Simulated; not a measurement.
# LiCaF3, mode at Γ of 68.8i cm⁻¹, pattern of space group no. 99: energy from the parent against largest atomic shift, fitted and tested on a withheld row

System: LiCaF3, mode at Γ of 68.8i cm⁻¹, pattern of space group no. 99, 1 Li, 1 Ca and 3 F in the cell. Cell as run: a = 3.720, b = 3.720, c = 3.720 Å, angles 90.0, 90.0, 90.0°, 5 atoms. From the study “What LiCaF3 (Pm-3m) distorts into”.

Method: DFT PBE+D3(BJ), scalar-relativistic, plane waves, PAW. Settings shared by all rows: cutoff 420 eV. How so shallow a well moves with the k mesh was not tested. Each path keeps the symmetry of its pattern, so a lower phase may lie along a pattern not tried.

Computed values, one withheld:

| largest atomic shift (Å) | energy from the parent (meV/atom) |
| --- | --- |
| 0 | 0.00 |
| 0.04 | -0.18 |
| 0.08 | -0.61 |
| 0.14 | ? |
| 0.22 | 2.15 |
| 0.32 | 21.12 |

**Question.** Fit the rows given and predict the energy from the parent at largest atomic shift = 0.14 Å.

**Law.** Measured from the parent, where it is zero, the energy is expanded in even powers of the amplitude, as for a mode whose two signs are alike. In symbols, E = c2 u² + c4 u⁴ + c6 u⁶, with energy from the parent in meV/atom.

**Fit.** Least squares on 4 rows gives c2 = -117.708, c4 = 3516.6 and c6 = -3446.81.

| largest atomic shift (Å) | computed | fit | computed − fit |
| --- | --- | --- | --- |
| 0.04 | -0.18 | -0.179 | -0.001 |
| 0.08 | -0.61 | -0.610 | 0.000 |
| 0.22 | 2.15 | 2.150 | 0.000 |
| 0.32 | 21.12 | 21.120 | 0.000 |

The quadratic term is negative, so the parent is unstable along this mode; the fit's minimum lies at u = 0.131 Å, 1 meV/atom down.

**Prediction.** At largest atomic shift = 0.14 Å the law predicts -0.982 meV/atom. The computed value is -0.98 meV/atom, within one unit of its last digit of the prediction. The row lies between fitted rows, so this is an interpolation.

Measured cost of this study's runs, whether or not they are used above (PBE+D3(BJ), LiCaF3, 5 atoms, cutoff 420 eV):

| run | k-mesh | hardware | runs | wall time |
| --- | --- | --- | --- | --- |
| SCF | 6×6×6 | 4 threads of Arm Neoverse N1, shared host | 1 | 1.3 s |
| cell relaxation | 6×6×6 | 4 threads of Arm Neoverse N1, shared host | 1 | 8.2 s |
| cell relaxation | 8×8×8 | 4 threads of Arm Neoverse N1, shared host | 1 | 7.8 s |
| DFPT phonons and Raman tensors | 8×8×8 | 4 threads of Arm Neoverse N1, shared host | 1 | 4.3 min |
| SCF | 8×8×8 | 4 threads of Arm Neoverse N1, shared host | 5 | 1.9 to 9.8 s each |
| SCF | 8×8×8 | 4 threads of Arm Neoverse N1, overloaded host | 1 | 11 s |

[Hosts, paths, dates, database ids (printed as entryN), source tags and the programs' standing remarks are cut or masked in the printed files.]
